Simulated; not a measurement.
# H_i (bond centre, by P) in BP (F-43m), charge +1, part 2 of 2

How does the lattice of BP (F-43m) respond to H_i (bond centre, by P) at charge +1, and which states lie at the filling edge? The model is a cell of 54 host atoms with 1 H put in.

Plane-wave PAW DFT, r2SCAN; relaxation and single points of a defect supercell at fixed charge in a uniform background.

So far: Set-up; Relaxing the atoms, r2SCAN.

**3. Single point**

Level of this step: plane-wave PAW DFT, r2SCAN; single point of a charged defect supercell on the structure relaxed with r2SCAN; PAW set soft_1.

This run also reports how far each state near the gap is spread.

Input file qp1.point/input.yaml:

```yaml
crystal:
  checkpoint: "../qp1.relax.run"
  host: checkpoint
total_charge: 1
basis:
  ecutwfc: 500
  xc_grid: 2
hamiltonian:
  xc: r2scan
  pseudopotentials: { kind: paw, paw: { folder: soft_1 } }
kpoints:
  mp_grid: { grid: [2, 2, 2], shift: [0.5, 0.5, 0.5] }
scf:
  occupations: { method: fixed }
  max_iter: 100
output:
  forces: true
  eigenvalues: true
  charged_corrections:
    epsilon: 9.31
    static_epsilon: 9.42
    defect_position: [0.291667, 0.625, 0.625]
  eigenstates: { localisation: true }
  populations: true
  band_densities: [{ bands: [v1, v1] }, { bands: [c1, c1] }]
  write_density: true
  write_potential: true
  volumetric_format: npy
checkpoint:
  read: "../qp1.relax.run"
  write: "../qp1.point.run"
  compress: false
  write_wavefunctions: false
  write_every: 100000
```

Command:

```sh
dft run input.yaml --threads 4 --pin off --max-ram 7536MiB --backend cpu --events-out ev --progress --plain --runs-dir out
```

Numbers of over 12 decimals in the logs are rounded to 6 here.

The log of the run:

```text
[...]
crystal.checkpoint: the structure is that of <dir>, a `relax` run, at its step 14: its result, under r2scan at a charge of 1 e; 55 atoms read, 0 with a starting moment; crystal.structure_sha256 for this input is
[...]
Crystal: 55 atoms, lattice volume = 630.129 Å³
Basis set: ecut = 500 eV, 16049 PW (Γ), exchange–correlation on 144×144×144 points (8 copies of the dense FFT grid, shifted against one another)
Bands: 163, of which v1, the nominal top of the filled ones, is band 108 counted from 1 (107 counted from 0)
Symmetry: 1 space group operations
[...]
k-points: 4 of 8 (time reversal used)
[...]
SCF iter   1: F=—  HF=-24773.971776 eV  |F-HF|=—  |Δ(HF+E_count)|=         —  Δρ=1.81e-6  dr2=1.24e-8  dr2_τ=5.29e-10  ethr=1.82e-11  ⟨swp⟩=3.0  Hψ=1527  notcnv=0
[...]
SCF iter   2: F=-24773.971776 eV  HF=-24773.971776 eV  |F-HF|=6.24e-9  |Δ(HF+E_count)|=   1.05e-8  Δρ=1.13e-6  dr2=5.04e-9  dr2_τ=1.94e-10  ethr=5.74e-12  ⟨swp⟩=8.0  Hψ=3149  notcnv=0
SCF 1 converged in 2 iterations: F = -24773.971776 eV  dr2 = 5.04e-9
[...]
SCF converged after 2 iterations
Free energy (F): -24773.971776 eV
[...]
Internal energy: -24773.971776 eV  (E = F + TS)
E sigma→0 (E₀):  -24773.971776 eV
Fermi energy:    8.985431 eV
[...]
--- Forces (eV/Å), atoms counted from 1 ---
  atom   1  B     -0.00054200    -0.00075571    -0.00050991
  atom   2  P     -0.00146250    -0.00085238     0.00010612
  [... 7 atoms left out ...]
  atom  10  P      0.00066151     0.00150053    -0.00147976
  [... 1 atom left out ...]
  atom  12  P     -0.00205741    -0.00332231    -0.00120138
  [... 3 atoms left out ...]
  atom  16  P     -0.00218029     0.00050397    -0.00171268
  atom  17  B      0.00200521     0.00014562     0.00064790
  [... 10 atoms left out ...]
  atom  28  P     -0.00147557     0.00045970     0.00172213
  atom  29  B      0.00109570     0.00118301     0.00198735
  [... 3 atoms left out ...]
  atom  33  B      0.00044001     0.00200082     0.00132767
  [... 1 atom left out ...]
  atom  35  B     -0.01511424    -0.00529905    -0.00404643
  [... 11 atoms left out ...]
  atom  47  B      0.00130435    -0.00048086    -0.00004312
  [... 7 atoms left out ...]
  atom  55  H      0.01556291     0.00484437     0.00340781
  max |Σ_I F_I| component: 7.23e-3 eV/Å
--- Charged-cell corrections in eV (Makov–Payne, q = +1.000 e, ε = 9.310 of the electrons, 9.420 with the ions) ---
[...]
E_corr1          = +0.260537  (monopole, q²α_M/2εL)
  F Makov-Payne    = n/a  (the rows are of the electrons' constant alone; dft place-levels tells what screens the charge)
[...]
--- Band table (eV) ---
[...]
[... further k-points left out ...]
--- Löwdin populations: 55 sites ---
  site symbol       q [e]
     0      B      3.6259
     1      P      4.2860
  [... 7 atoms left out ...]
     9      P      4.1592
  [... 1 atom left out ...]
    11      P      4.2818
  [... 3 atoms left out ...]
    15      P      4.2818
    16      B      3.6383
  [... 10 atoms left out ...]
    27      P      4.2642
    28      B      3.6403
  [... 3 atoms left out ...]
    32      B      3.6396
  [... 1 atom left out ...]
    34      B      3.4655
  [... 11 atoms left out ...]
    46      B      3.6272
  [... 7 atoms left out ...]
    54      H      0.9165
  spilling = 0.008291 (of n_electrons = 216.000000)
--- Band densities, each state counted as filled ---
  window                                       electrons  max residual (eV)  cut levels
  bands: [v1, v1]                               2.000000             1.6e-9           0
  bands: [c1, c1]                               2.000000             2.1e-5           0
```

Wall time 19 s (4 threads of Intel Xeon Platinum 8259CL at 2.50GHz (Skylake/Cascade Lake), shared host); peak memory 2.7 GiB.

States next to the filling edge at the first k-point, on the run's own zero (eigenstates.tsv). The participation number counts the atoms that a state is spread over, of 55; bands count from 0.

| spin | band | energy (eV) | occupation | participation | largest share on | share |
| --- | --- | --- | --- | --- | --- | --- |
| both | 102 | 7.718 | 2.00 | 46.8 | B51 | 0.03 |
| both | 103 | 8.034 | 2.00 | 52.9 | B45 | 0.03 |
| both | 104 | 8.036 | 2.00 | 53.0 | B3 | 0.03 |
| both | 105 | 8.215 | 2.00 | 52.5 | B9 | 0.03 |
| both | 106 | 8.983 | 2.00 | 52.8 | B1 | 0.02 |
| both | 107 | 8.985 | 2.00 | 52.7 | B27 | 0.02 |
| both | 108 | 10.412 | 0.00 | 14.8 | P10 | 0.20 |
| both | 109 | 11.050 | 0.00 | 53.8 | P10 | 0.03 |
| both | 110 | 11.081 | 0.00 | 53.9 | P10 | 0.02 |
| both | 111 | 11.112 | 0.00 | 43.7 | B35 | 0.07 |
| both | 112 | 11.408 | 0.00 | 51.9 | B17 | 0.03 |

Under r2SCAN at the first k-point of a 2×2×2 shifted mesh, the highest filled state is spread over 53 of 55 atoms, and the lowest empty one, 1.43 eV above it, is spread over 15 of 55 atoms.

Valence electrons by atom (Löwdin), nearest atoms first, with the excess over far atoms of the same element, which can also hold differences between inequivalent host sites (the log counts sites from 0):

| atom | distance from the centre (Å) | electrons | excess |
| --- | --- | --- | --- |
| H55 | 0.53 | 0.916 | - |
| B35 | 1.26 | 3.466 | -0.160 |
| P10 | 1.28 | 4.159 | -0.124 |
| P12 | 2.50 | 4.282 | -0.002 |
| B17 | 2.50 | 3.638 | 0.013 |
| P16 | 2.51 | 4.282 | -0.002 |
| B29 | 2.53 | 3.640 | 0.015 |
| B33 | 2.54 | 3.640 | 0.014 |

Smooth density of the highest filled band in the ac plane at fractional y = 0.625, through the centre, with atoms of P and B and H within 0.45 Å of it.

Ten steps, logarithmic in the rise over the least value, from '0' (0.01 × 1e-2 Å⁻³) to '9' (2.04 × 1e-2 Å⁻³), each cell a mean:
```
689998411699998511589997411
268998511368998621368998521
235777654235788665325677654
521345677512456788631346787
741013678641124788752024688
753101468753213689864213688
865420256776542468876542468
787753123588875245788875345
478885210268887421489997421
157887321146787522158998533
324676444113566665325677665
631345676410235787631346788
741024677520014788742024788
753202577643213688754213688
876542367766542468876542468
899875235798875336899875346
699998521699997422699997421
368998521368998532368998521
235787654235777665335777655
522456787522346787522345787
741124788741024788741024788
753202688753213588753213688
876541468876542368876542468
898875235799875235798875235
```
Columns run along a (9.6 Å), rows up along c (9.6 Å). Atoms in or near the plane, at fractional coordinates: P at (0.25, 0.25), P at (0.24, 0.57), P at (0.25, 0.92), B at (0.00, 0.00), B at (0.00, 0.33), B at (0.99, 0.67), P at (0.58, 0.25), P at (0.59, 0.58), P at (0.58, 0.92), B at (0.33, 0.00), B at (0.33, 0.33), B at (0.34, 0.68), P at (0.91, 0.25), P at (0.92, 0.58) and more.

Smooth density of the lowest empty band in the ac plane at fractional y = 0.625, through the centre, with atoms of P and B and H within 0.45 Å of it.

Values in Å⁻³, 13 rows by 16 columns, each cell a mean:
```
0.00 0.00 0.00 0.00 0.01 0.00 0.00 0.00 0.00 0.00 0.00 0.00 0.00 0.00 0.00 0.00
0.00 0.00 0.00 0.00 0.00 0.00 0.00 0.00 0.00 0.00 0.00 0.00 0.00 0.00 0.01 0.00
0.00 0.00 0.00 0.01 0.01 0.01 0.01 0.01 0.00 0.00 0.00 0.00 0.00 0.00 0.00 0.00
0.00 0.01 0.01 0.01 0.05 0.07 0.02 0.02 0.01 0.00 0.01 0.02 0.01 0.01 0.01 0.01
0.01 0.01 0.04 0.06 0.03 0.14 0.09 0.01 0.02 0.01 0.01 0.02 0.02 0.01 0.03 0.02
0.01 0.02 0.03 0.06 0.09 0.04 0.06 0.02 0.01 0.00 0.01 0.02 0.01 0.01 0.01 0.01
0.00 0.02 0.05 0.03 0.04 0.04 0.01 0.00 0.00 0.00 0.00 0.01 0.00 0.00 0.00 0.00
0.00 0.00 0.02 0.02 0.01 0.01 0.01 0.00 0.00 0.00 0.00 0.00 0.00 0.00 0.00 0.00
0.00 0.00 0.00 0.00 0.00 0.01 0.00 0.00 0.00 0.00 0.00 0.00 0.00 0.00 0.00 0.00
0.00 0.00 0.00 0.01 0.02 0.02 0.01 0.00 0.01 0.00 0.00 0.00 0.00 0.00 0.00 0.00
0.00 0.00 0.00 0.00 0.01 0.01 0.00 0.00 0.00 0.00 0.00 0.00 0.00 0.00 0.00 0.00
0.00 0.00 0.00 0.00 0.01 0.01 0.00 0.00 0.00 0.00 0.00 0.00 0.00 0.00 0.00 0.00
0.00 0.00 0.00 0.01 0.01 0.01 0.01 0.00 0.00 0.00 0.00 0.00 0.00 0.00 0.00 0.00
```
Columns run along a (9.6 Å), rows up along c (9.6 Å). Atoms in or near the plane, at fractional coordinates: P at (0.25, 0.25), P at (0.24, 0.57), P at (0.25, 0.92), B at (0.00, 0.00), B at (0.00, 0.33), B at (0.99, 0.67), P at (0.58, 0.25), P at (0.59, 0.58), P at (0.58, 0.92), B at (0.33, 0.00), B at (0.33, 0.33), B at (0.34, 0.68), P at (0.91, 0.25), P at (0.92, 0.58) and more.

Electrostatic potential energy in the ac plane at fractional y = 0.625, through the centre, with atoms of P and B and H within 0.45 Å of it. With pseudopotentials it is smooth inside the atoms' cores, unlike the true potential.

Values in eV, 13 rows by 16 columns, each cell a mean:
```
 -8  -2 -10 -32 -16  -6  -7  -1 -27 -23  -5  -8   1 -20 -29  -8
  4  10   3 -26 -32  -4   9   7 -16 -35 -16   7   9  -6 -33 -26
  5  11  11   6  -2   1   9  11   9  -1  -2   8  11  10   2  -4
-15   6  10  10   4 -17  -8   8   8   5 -16 -10   8   9   7 -12
-18  -4  -4  -6   3 -10 -10   0 -16 -13  -8 -18  -1 -11 -15  -5
  4   6 -14 -36 -19  -9  -2   5 -22 -38 -18   5   7 -14 -38 -24
  4  10   5 -14 -17   2   9  10   5 -11 -10   6  11   7  -9 -14
 -3   9  10   8  -1  -5   7  10  10   4  -8   1  10  11   8  -5
-27  -3   1  -3  -3 -26 -12   3  -5  -1 -17 -22   2  -3  -2  -9
  0   3  -9 -36 -23  -2   0   0 -31 -33  -6   1   4 -21 -36 -15
  4  11   6 -17 -28  -3  10   9  -6 -26 -13   8  11   2 -23 -22
  4  10  11   8   0   0   9  11  10   4  -1   7  11  11   7  -1
-24   1   5   4  -3 -25  -8   6   4   3 -21 -17   5   4   5 -12
```
Columns run along a (9.6 Å; values clipped at the 3rd and 97th percentile), rows up along c (9.6 Å). Atoms in or near the plane, at fractional coordinates: P at (0.25, 0.25), P at (0.24, 0.57), P at (0.25, 0.92), B at (0.00, 0.00), B at (0.00, 0.33), B at (0.99, 0.67), P at (0.58, 0.25), P at (0.59, 0.58), P at (0.58, 0.92), B at (0.33, 0.00), B at (0.33, 0.33), B at (0.34, 0.68), P at (0.91, 0.25), P at (0.92, 0.58) and more.

**4. Outcome**

* charge: +1
* total moment: none, the run has no spin polarisation
* energy gained in the first finished relaxation of this state as set up: 7.38 eV, from the start as set up
* largest displacement from the places given at the start: 0.53 Å
* neighbours of H55: B 1.28, P 1.48, P 2.12, B 2.45, B 2.47, P 2.69, P 2.70 Å
* correction by place-levels, image charge and alignment (r2SCAN): 0.28 eV
* highest filled state at the first k-point: spread over 53 of 55 atoms
* lowest empty state at the first k-point: 1.43 eV above it, spread over 15 of 55 atoms

**Reading.** At charge +1 the cell relaxes by 7.38 eV from its start (a figure that depends in part on that start) in its first finished relaxation; after the last one (r2SCAN) atoms stand up to 0.53 Å from the places given at the start; at the first k-point the highest filled state is spread over 53 of 55 atoms and the lowest empty one lies 1.43 eV above it. place-levels (r2SCAN) holds charge +1 at 0 μB, and puts (+1/0) at 0.71 eV above the valence top, with a gap of 1.41 eV. The energy fell by 7.384 eV from the randomly displaced start; against the sites as typed, H55 ends farthest off, by 0.53 Å, once the mean shift is taken out. Against a neutral run at the same places, place-levels reads the difference in charge as narrow (1.36 Å where it is widest against the cell, wide from 1.36 Å); the carrier so read can be that of either run. What this leaves open: r2SCAN makes the gap too small and tends to spread out bound carriers.

[Logs are printed without paths, hosts, clocks, repeated set-up lines and the standing remarks that a program may print on its own settings, such as how far it seeks lower states.]

[Hosts, paths, dates, database ids (printed as entryN), source tags and the programs' standing remarks are cut or masked in the printed files.]

[A defect's name tells the site on which it was built; relaxed atoms can leave that site.]

[For some hosts the program warned that the k-mesh of the response run may be too coarse for force constants and the static dielectric constant; such warnings are not shown here.]
